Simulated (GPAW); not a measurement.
# Bands by layer and vacuum level of monolayer T-CdI2, part 3 of 4

Aim: the bands that angle-resolved photoemission would see on monolayer T-CdI2, and the vacuum level. Spin–orbit coupling is left out of the bands unless a step names it.

GPAW 26.7.0; DFT, PBEsol, PAW datasets of GPAW, plane waves, scalar-relativistic.

So far, gap on the k-mesh (eV): step 3 (relaxation) 2.56.

## 4. Bands by layer

The main run: bands along the zone's path, the DOS and the planar potential.

The input, run.py:

```python
import json
import numpy as np
from ase import Atoms
from ase.parallel import paropen
from gpaw import GPAW, PW, FermiDirac, Mixer, MixerDif, setup_paths

setup_paths.insert(0, '.')
atoms = Atoms(['I', 'Cd', 'I'],
              cell=[[4.332252, 0.0, 0.0], [-2.166126, 3.75184, 0.0], [0.0, 0.0, 18.455957]],
              scaled_positions=[[-0.0, 0.0, 0.589642], [0.333333, 0.666667, 0.500002], [0.666667, 0.333333, 0.41036]],
              pbc=(True, True, True))
params = dict(mode=PW(420),
              xc='PBEsol',
              kpts={'size': (6, 6, 1), 'gamma': True},
              occupations=FermiDirac(0.02),
              nbands=-8,
              maxiter=200,
              txt='gs.txt',
              mixer=Mixer(0.05, 8, 80))
atoms.calc = calc = GPAW(**params)
atoms.get_potential_energy()
ef = calc.get_fermi_level()
nk, ns = len(calc.get_ibz_k_points()), calc.get_number_of_spins()
out = dict(free=atoms.get_potential_energy(force_consistent=True), ef=ef, nel=calc.get_number_of_electrons(), cell=atoms.cell[:], frac=atoms.get_scaled_positions(wrap=False),
           eig=[[calc.get_eigenvalues(k, s) for k in range(nk)] for s in range(ns)], forces=atoms.get_forces(apply_constraint=False))
out['v'] = calc.get_electrostatic_potential().mean(axis=(0, 1))
out['site_potential'] = calc.get_atomic_electrostatic_potentials()
dos = calc.dos(shift_fermi_level=False)
e = ef + np.arange(-30, 12, 0.05)
out['e'], out['dos'] = e - ef, dos.raw_dos(e, width=0.12)
kpts = [[0.333333, 0.333333, 0.0], [0.316667, 0.316667, 0.0], [0.3, 0.3, 0.0], [0.283333, 0.283333, 0.0], ..., [0.35, 0.3, 0.0]]  # list cut here
bands = calc.fixed_density(kpts=kpts, symmetry='off', txt='bands.txt', convergence={'bands': -2})
out['band_e'] = [[bands.get_eigenvalues(k, s) for k in range(len(kpts))] for s in range(ns)]
bands.write('bands.gpw', mode='all')
with paropen('out.json', 'w') as f:
    json.dump(out, f, default=lambda a: a.tolist())
```

Run with:

```
$ gpaw-setup -f PBEsol I > setup.log
$ gpaw-setup -f PBEsol Cd > setup.log
$ OMP_NUM_THREADS=1 mpirun -n 4 gpaw python run.py > run.log
```

Numbers of over 12 decimals in the logs are rounded to 6 here.

Output:

```text
__  _  _
 | _ |_)|_||  |
 |__||  | ||/\| - 26.7.0

units:  Angstrom and eV
cores:  4
OpenMP: True

Versions:

Paths:

Git-hashes:

OMP_NUM_THREADS: 1

Environment variables:
  GPAW_CPUPY:          False
  GPAW_DEBUG:          False
  GPAW_MPI_BACKEND:    cgpaw
  GPAW_MPI_OPTIONS:    None
  GPAW_NO_C_EXTENSION: False
  GPAW_NO_GPU_MPI:     False
  GPAW_TRACE:          False
  GPAW_USE_GPUS:       False

Input parameters:
  mode=PW(ecut=420.0),
  kpts=MonkhorstPack(size=(6, 6, 1), gamma=True),
  maxiter=200,
  mixer=Pulay(name='pulay', nmaxold=8, beta=0.05, weight=80, sigma=0.015, g_ss=None),
  nbands=-8,
  occupations=Occupations(name='fermi-dirac', width=0.02, fixmagmom=False),
  xc=XC(name='PBEsol')

Diagonalizing LCAO Hamiltonian
Converting LCAO to pw mode

       I
         Cd

             I

Atoms  # Å, Bohr magnetons
|   | symbol |         x |        y |         z |    initial magnetic moments |
|---|--------|-----------|----------|-----------|-----------------------------|
| 0 |      I |  0.000000 | 0.000000 | 10.882407 | ( 0.0000,  0.0000,  0.0000) |
| 1 |     Cd | -0.000002 | 2.501228 |  9.228015 | ( 0.0000,  0.0000,  0.0000) |
| 2 |      I |  2.166128 | 1.250612 |  7.573587 | ( 0.0000,  0.0000,  0.0000) |

Unit cell  # Å
| periodic |         x |        y |         z |   lengths |     angles |
|----------|-----------|----------|-----------|-----------|------------|
|      yes |  4.332252 | 0.000000 |  0.000000 |  4.332252 |  90.000000 |
|      yes | -2.166126 | 3.751840 |  0.000000 |  4.332252 |  90.000000 |
|      yes |  0.000000 | 0.000000 | 18.455957 | 18.455957 | 120.000002 |

Number of symmetries: 1
Symmetry operations  # r_c * U_cc + t_c -> r_c
|   | kind |            matrix            |
|---|------|------------------------------|
| 0 |  E   |  1, 0, 0,  0, 1, 0,  0, 0, 1 |

BZ-sampling:
  Number of BZ points: 36
  Number of IBZ points: 20

  Monkhorst-Pack size: [6, 6, 1]
  Monkhorst-Pack shift: [0.083333, 0.083333, 0.0]

K-points  # in reciprocal-cell coordinates
|     |                                coordinates |     weight |
|-----|--------------------------------------------|------------|
|   0 | (  0.00000000,   0.00000000,   0.00000000) | 0.02777778 |
|   1 | (  0.00000000,   0.16666667,   0.00000000) | 0.05555556 |
|   2 | (  0.00000000,   0.33333333,   0.00000000) | 0.05555556 |
|   3 | (  0.00000000,   0.50000000,   0.00000000) | 0.02777778 |
|   4 | (  0.16666667,  -0.33333333,   0.00000000) | 0.05555556 |
|   5 | (  0.16666667,  -0.16666667,   0.00000000) | 0.05555556 |
|   6 | (  0.16666667,   0.00000000,   0.00000000) | 0.05555556 |
|   7 | (  0.16666667,   0.16666667,   0.00000000) | 0.05555556 |
|   8 | (  0.16666667,   0.33333333,   0.00000000) | 0.05555556 |
|   9 | (  0.16666667,   0.50000000,   0.00000000) | 0.05555556 |
| ... |                                            |            |
|  19 | (  0.50000000,   0.50000000,   0.00000000) | 0.02777778 |

Plane wave coefficients: 5899
Cutoff: 420.0 eV

Spin-components: 1 (collinear spins)
Bands:           21
Projectors:      16
Spin-degeneracy: 2
Datatype:        complex128

  Storage: CPU
  Wave functions: 39_641_280 bytes (9_910_320 per core)
  Projectors: 43_416_640 bytes (10_854_160 per core)

Parallelization:
  kpt:    4
  domain: 1
  band:   1

Density:
  Valence electrons: 26.0
  Components: 1
  Grid points: [21 21 90]
  Charge: 0.0  # |e|

Potential:
  Grid points: [21 21 90]

species:
  I:
    name:    Iodine
    Z:       53.0
    valence: 7
    core:    46
    charge:  0.0  # [|e|]
    compensation charges:
      type: gauss
      rc: 0.37  # [Å]
      lmax: 2
    cutoffs:
      filter: 2.06  # [Å]
      core: 2.90  # [Å]
    projectors
    | kind |    occ | energy [eV] | rcut [Å] |
    |------|--------|-------------|----------|
    |   5s |  2.000 |     -17.423 |    1.164 |
    |   5p |  5.000 |      -7.100 |    1.164 |
    |    s |        |       9.788 |    1.164 |
    |    p |        |      20.112 |    1.164 |
    |    d |        |       0.000 |    1.164 |

    Using partial waves for I as LCAO basis

  Cd:
    name:    Cadmium
    Z:       48.0
    valence: 12
    core:    36
    charge:  0.0  # [|e|]
    compensation charges:
      type: gauss
      rc: 0.38  # [Å]
      lmax: 2
    cutoffs:
      filter: 2.12  # [Å]
      core: 2.62  # [Å]
    projectors
    | kind |    occ | energy [eV] | rcut [Å] |
    |------|--------|-------------|----------|
    |   5s |  2.000 |      -5.696 |    1.191 |
    |   5p |  0.000 |      -1.145 |    1.228 |
    |   4d | 10.000 |     -11.735 |    1.164 |
    |    s |        |      21.516 |    1.191 |
    |    p |        |      26.066 |    1.228 |
    |    d |        |      15.476 |    1.164 |

    Using partial waves for Cd as LCAO basis

Reference energy: -539022.310916  # eV

eigensolver:
  PPCG
  Converge bands: occupied
  niter=2

density mixing:
  Pulay-Mixer
  Linear mixing parameters: 0.05
  Old densities: 8
  Fourier metric: weight=80, sigma=0.015

occupation numbers:
  Fermi-Dirac:
    width: 0.0200  # eV

poisson solver:
  ecut: 3360.0  # eV

xc functional:
  name: PBEsol with 2 nearest neighbor stencil

Initialization done in: 0.781 s

convergence criteria:
- Maximum [total energy] change in last 3 cyles: 0.0005 eV / valence electron
- Maximum integral of absolute [dens]ity change: 0.0001 electrons / valence electron
- Maximum integral of absolute [eigenst]ate change: 4e-08 eV^2 / valence electron
maximum number of iterations: 200

SCF iterations
|iter     |     time |      energy | eigst |  dens |
|---------|----------|-------------|-------|-------|
|iter:   1|       0s |   -6.743041 | -0.89 |       |
|iter:   2|       0s |   -6.666349 | -2.60 | -1.34 |
|iter:   3|       1s |   -6.437278 | -1.80 | -1.38 |
|iter:   4|       2s |   -6.420866 | -3.47 | -1.57 |
|iter:   5|       3s |   -6.411441 | -3.43 | -1.70 |
|iter:   6|       4s |   -6.409076c| -4.17 | -2.10 |
|iter:   7|       5s |   -6.408950c| -5.00 | -2.72 |
|iter:   8|       6s |   -6.408877c| -5.27 | -2.84 |
|iter:   9|       7s |   -6.408871c| -6.21 | -3.30 |
|iter:  10|       8s |   -6.408868c| -6.64 | -3.52 |
|iter:  11|       9s |   -6.408868c| -7.56c| -4.15c|

Converged in 11 steps
SCF loop duration: 10.021 s (0.911 s/step)
Energy contributions relative to reference atoms: (reference = -539022.310916)

Energy contributions:
  Kinetic:          18.210217
  Coulomb:         -16.626403
  Zero:              0.113611
  External:          0.000000
  Xc:               -8.106293
  Entropy:           0.000000
  Spinorbit:         0.000000
  ----------------------------
  Free energy:      -6.408868
  Extrapolated:     -6.408868

dipole moment: (-10.285421, -18.618062, 0.000140)  # |e|*Ang

Fermi level: -1.415
Eigenvalues  # (at kpt = [0.000, 0.000, 0.000])
| band index |      eig [eV] | occ [0-2] |
|------------|---------------|-----------|
|          0 |       -15.055 |     2.000 |
|        ... |               |           |
|          5 |       -10.360 |     2.000 |
|          6 |       -10.360 |     2.000 |
|          7 |        -6.292 |     2.000 |
|          8 |        -3.822 |     2.000 |
|          9 |        -3.547 |     2.000 |
|         10 |        -3.547 |     2.000 |
|         11 |        -3.256 |     2.000 |
|         12 |        -3.256 |     2.000 |
|         13 |        -0.411 |     0.000 |
|         14 |         1.140 |     0.000 |
|         15 |         2.868 |     0.000 |
|         16 |         2.916 |     0.000 |
|         17 |         2.916 |     0.000 |
|         18 |         2.972 |     0.000 |
|         19 |         3.938 |     0.000 |
|         20 |         5.079 |     0.000 |

Gap: 2.559 eV
Transition (v -> c):
  (s=0, k=5, n=12, [0.17, -0.17, 0.00]) -> (s=0, k=19, n=13, [0.50, 0.50, 0.00])
Direct/indirect transitions are different
Direct gap: 2.688 eV
Transition at: (s=0, k=19, n=12, [0.50, 0.50, 0.00])

Forces  # eV/Ang
|        x |        y |        z |
|----------|----------|----------|
|  0.00000 |  0.00000 | -0.00755 |  # I    0
|  0.00001 | -0.00000 | -0.00016 |  # Cd   1
| -0.00000 |  0.00000 |  0.00741 |  # I    2

Force computation time: 0.079  # s
```

Elapsed: 41 s, on 4 MPI ranks of Arm Neoverse V2, shared host; 2.7 min of CPU time.

Numbers from this step:

```yaml
fermi_energy: -1.415 eV
gap_on_the_k_mesh: 2.559 eV
upper_vacuum_level_less_the_lowest_empty_level_kohn_sham_affinity: 3.917 eV
```

A(k,E), total over k along the path and E. Zero: valence-band maximum.

Ten even steps from '_' (0.0 eV⁻¹) to '@' (5.4 eV⁻¹), each cell a mean:
```
..::::----====--::--++@@@@@@**==----::........______::--::..
____________::====--::..____::::..__........____..::..______
__________________::::______..::::::::......::::..__________
____________________..::::::..______________________________
____________________________________________________________
::::::::::::::::::::::______..::::::::..____________..::::::
______________________::::::..________..::::::::::::..______
____________________________________________________________
____________________________________________________________
____________________________________________________________
____________________________________________________________
::::::::::::--====++**##%%%%**==------==============--::::::
----------==++====**##**++**##%%##++--::..........::::------
____..::::::..--++--__________::----==++++++======--::..____
------::----==--__________________::::____........----------
++++==----::________________________..::::..______..::--++++
______________....::::::::::::::....______..::::::::..______
::::::::::::::....______________....::::::::..........::::::
____________________________________________............____
____________________________________________________________
____________________________________________________________
____________________________________________________________
```
Columns: k along the path (Å⁻¹) from 0 to 2.29; rows upwards: E (eV) from -5.89 to 6.28.

A(k,E), top over k along the path and E. Zero: valence-band maximum.

Ten even steps from '_' (0.00 eV⁻¹) to '@' (1.80 eV⁻¹), each cell a mean:
```
..::::::--====::::::==******++----::..........______::::....
____________..--==::..______..::..__........____..::________
__________________::..______..::::::..............__________
____________________..::::::..______________________________
____________________________________________________________
::::::................______............____________....::::
______________________......__________................______
____________________________________________________________
____________________________________________________________
____________________________________________________________
____________________________________________________________
::::::::::::--==++**##%%@@@@##++============++++====--::::::
----------==++++==**%%**++**%%%%##++--::..........::--------
____..::--::..--++--__________::----++++++========--::..____
------::::--==--__________________::::____........::--------
++====--::::________________________..::::..______..::--==++
________________....................______..::::::::..______
................__________________..........................
______________________________________________......________
____________________________________________________________
____________________________________________________________
____________________________________________________________
```
Columns: k along the path (Å⁻¹) from 0 to 2.29; rows upwards: E (eV) from -5.89 to 6.28.

A(k,E), middle over k along the path and E. Zero: valence-band maximum.

Ten even steps from '0' (0.00 eV⁻¹) to '9' (1.05 eV⁻¹), each cell a mean:
```
344445422259996322111100002432
000001244321002210011000111000
000000000110001121111111000000
000000000001110000000000000000
000000000000000000000000000000
333333333320002333320000001333
000000000002221000023333332000
000000000000000000000000000000
000000000000000000000000000000
000000000000000000000000000000
000000000000000000000000000000
111111111112221101111111111111
111111111232223332111000001111
000110012100000111223333321000
111223310000000001100000122211
443211000000000000011100001244
000000012233333221100111111000
222333221111111112233221122222
110000000000000000000011111111
000000000000000000000000000000
000000000000000000000000000000
000000000000000000000000000000
```
Columns: k along the path (Å⁻¹) from 0 to 2.29; rows upwards: E (eV) from -5.89 to 6.28.

Peaks of A(k,E) at the labelled points: for each region the eleven nearest the zero at most, each over 6 % of that point's highest, and the highest may be left out; weight and spread sum the levels within three half widths or 0.3 eV, so near peaks share levels. Peaks of the spectral function, the first 40 of 55 rows:

| point | weight on | E (eV) | A (1/eV) | weight near the peak | rms spread of levels (eV) |
| --- | --- | --- | --- | --- | --- |
| K | total | -3.65 | 3.233 | 1 | 0 |
| K | total | -2.25 | 6.577 | 2 | 0 |
| K | total | -1.85 | 3.598 | 1 | 0 |
| K | total | -0.41 | 6.375 | 2 | 0 |
| K | total | 3.29 | 3.181 | 1 | 0 |
| K | top | -3.65 | 0.754 | 0.232 | 0 |
| K | top | -2.25 | 2 | 0.604 | 0 |
| K | top | -1.85 | 1.339 | 0.381 | 0 |
| K | top | -0.41 | 2.169 | 0.681 | 0 |
| K | top | 3.29 | 0.852 | 0.268 | 0 |
| K | middle | -3.65 | 0.813 | 0.253 | 0 |
| K | middle | -2.25 | 1.135 | 0.354 | 0 |
| K | middle | -0.41 | 0.644 | 0.202 | 0 |
| K | middle | 3.29 | 0.916 | 0.288 | 0 |
| Γ | total | -3.07 | 3.204 | 1 | 0 |
| Γ | total | -0.59 | 4.156 | 3 | 0.13 |
| Γ | total | -0.33 | 7.369 | 5 | 0.213 |
| Γ | total | -0.03 | 7.142 | 4 | 0.146 |
| Γ | total | 2.81 | 3.221 | 1 | 0 |
| Γ | total | 4.37 | 3.237 | 1 | 0 |
| Γ | total | 6.15 | 11.34 | 4 | 0.037 |
| Γ | top | -3.07 | 0.824 | 0.257 | 0 |
| Γ | top | -0.59 | 1.33 | 1.049 | 0.125 |
| Γ | top | -0.33 | 2.727 | 1.822 | 0.206 |
| Γ | top | -0.03 | 2.741 | 1.519 | 0.146 |
| Γ | top | 2.81 | 0.771 | 0.239 | 0 |
| Γ | top | 4.37 | 0.976 | 0.303 | 0 |
| Γ | top | 6.15 | 2.546 | 0.915 | 0.04 |
| Γ | middle | -3.07 | 0.865 | 0.272 | 0 |
| Γ | middle | -0.59 | 0.427 | 0.228 | 0.137 |
| Γ | middle | -0.33 | 0.43 | 0.325 | 0.229 |
| Γ | middle | -0.03 | 0.359 | 0.208 | 0.146 |
| Γ | middle | 2.81 | 0.711 | 0.222 | 0 |
| Γ | middle | 4.37 | 0.362 | 0.11 | 0 |
| Γ | middle | 6.15 | 2.384 | 0.767 | 0.015 |
| M | total | -3.73 | 3.234 | 1 | 0 |
| M | total | -2.73 | 3.233 | 1 | 0 |
| M | total | -1.35 | 5.911 | 2 | 0.03 |
| M | total | -0.29 | 4.145 | 2 | 0.083 |
| M | total | -0.15 | 4.14 | 2 | 0.083 |

From the valence-band maximum. Table of planar mean, electrostatic potential by z:

| z (Å) | planar mean, electrostatic potential (eV) |
| --- | --- |
| 0 | 6.48 |
| 1 | 6.48 |
| 2 | 6.48 |
| 3 | 6.48 |
| 4 | 6.48 |
| 5 | 6.45 |
| 6 | 6.00 |
| 7 | -1.58 |
| 8 | -5.84 |
| 9 | -5.86 |
| 10 | -0.981 |
| 11 | -10.8 |
| 12 | 4.67 |
| 13 | 6.38 |
| 14 | 6.47 |
| 15 | 6.48 |
| 16 | 6.48 |
| 17 | 6.48 |
| 18 | 6.48 |

The DOS has structure finer than the step of the table below, so its rows give means over 0.5 eV, whole bins alone (the curve runs from -13.1 to 6.81 eV). Peaks (eV: height): -11.29: 11.9, -7.19: 30.7, -1.29: 7.03, -0.49: 8.13, 5.91: 6.22, 6.41: 8.79.

DOS against E, zero at the valence-band maximum; means over each step:

| E (eV) | DOS (states/eV/cell) |
| --- | --- |
| -12.5 | 0 |
| -12.0 | 0.340 |
| -11.5 | 4.65 |
| -11.0 | 3.01 |
| -10.5 | 0 |
| -10.0 | 0 |
| -9.5 | 0 |
| -9.0 | 0 |
| -8.5 | 0 |
| -8.0 | 0 |
| -7.5 | 5.35 |
| -7.0 | 14.6 |
| -6.5 | 0.0104 |
| -6.0 | 0 |
| -5.5 | 0 |
| -5.0 | 0 |
| -4.5 | 0 |
| -4.0 | 0.336 |
| -3.5 | 2.66 |
| -3.0 | 1.17 |
| -2.5 | 2.17 |
| -2.0 | 2.27 |
| -1.5 | 3.55 |
| -1.0 | 2.15 |
| -0.5 | 6.37 |
| 0.0 | 3.33 |
| 0.5 | 0.00512 |
| 1.0 | 0 |
| 1.5 | 0 |
| 2.0 | 4.8e-4 |
| 2.5 | 0.393 |
| 3.0 | 2.34 |
| 3.5 | 1.27 |
| 4.0 | 0.0160 |
| 4.5 | 0.0974 |
| 5.0 | 1.35 |
| 5.5 | 0.830 |
| 6.0 | 3.58 |
| 6.5 | 5.43 |

Electrostatic potential energy averaged over the atom's compensation charge by atom:

| atom | electrostatic potential energy averaged over the atom's compensation charge (eV) |
| --- | --- |
| I1 | -142 |
| Cd2 | -97 |
| I3 | -142 |

States with weight above 0.08 nearest the zero at K of the zone, within the window kept, -3.7 to 6.3 eV (levels that the program groups as degenerate share a row):

| E (eV) | weight, total | weight, top | weight, middle |
| --- | --- | --- | --- |
| -3.65 | 1.00 | 0.23 | 0.25 |
| -2.24 | 2.00 | 0.60 | 0.35 |
| -1.85 | 1.00 | 0.38 | 0.03 |
| -0.41 | 2.00 | 0.68 | 0.20 |
| 3.29 | 1.00 | 0.27 | 0.29 |

States with weight above 0.08 nearest the zero at Γ of the zone, within the window kept, -3.7 to 6.3 eV (levels that the program groups as degenerate share a row):

| E (eV) | weight, total | weight, top | weight, middle |
| --- | --- | --- | --- |
| -3.06 | 1.00 | 0.26 | 0.27 |
| -0.59 | 1.00 | 0.30 | 0.12 |
| -0.32 | 2.00 | 0.75 | 0.11 |
| -0.03 | 2.00 | 0.77 | 0.10 |
| 2.82 | 1.00 | 0.24 | 0.22 |
| 4.37 | 1.00 | 0.30 | 0.11 |
| 6.10 | 1.00 | 0.22 | 0.03 |
| 6.14 | 2.00 | 0.36 | 0.70 |
| 6.20 | 1.00 | 0.34 | 0.04 |

States with weight above 0.08 nearest the zero at M of the zone, within the window kept, -3.7 to 6.3 eV (levels that the program groups as degenerate share a row):

| E (eV) | weight, total | weight, top | weight, middle |
| --- | --- | --- | --- |
| -3.73 | 1.00 | 0.25 | 0.24 |
| -2.74 | 1.00 | 0.32 | 0.14 |
| -1.38 | 1.00 | 0.33 | 0.12 |
| -1.32 | 1.00 | 0.31 | 0.16 |
| -0.29 | 1.00 | 0.31 | 0.13 |
| -0.13 | 1.00 | 0.41 | 0.02 |
| 2.56 | 1.00 | 0.25 | 0.29 |
| 5.15 | 1.00 | 0.30 | 0.13 |

The largest force component on a free atom is 0.008 eV/Å, so the atoms are at rest for these settings too.

(Continued in part 4 of 4.)

[Logs are printed without paths, hosts, clocks, repeated set-up lines and the standing remarks that a program may print on its own settings, such as how far it seeks lower states.]

[Hosts, paths, dates, database ids (printed as entryN), source tags and the programs' standing remarks are cut or masked in the printed files.]

[Maps of the electrostatic potential energy from the unnamed code leave out the sawtooth potential of an applied field or a dipole correction, so their vacuum need not be flat; work functions include it.]
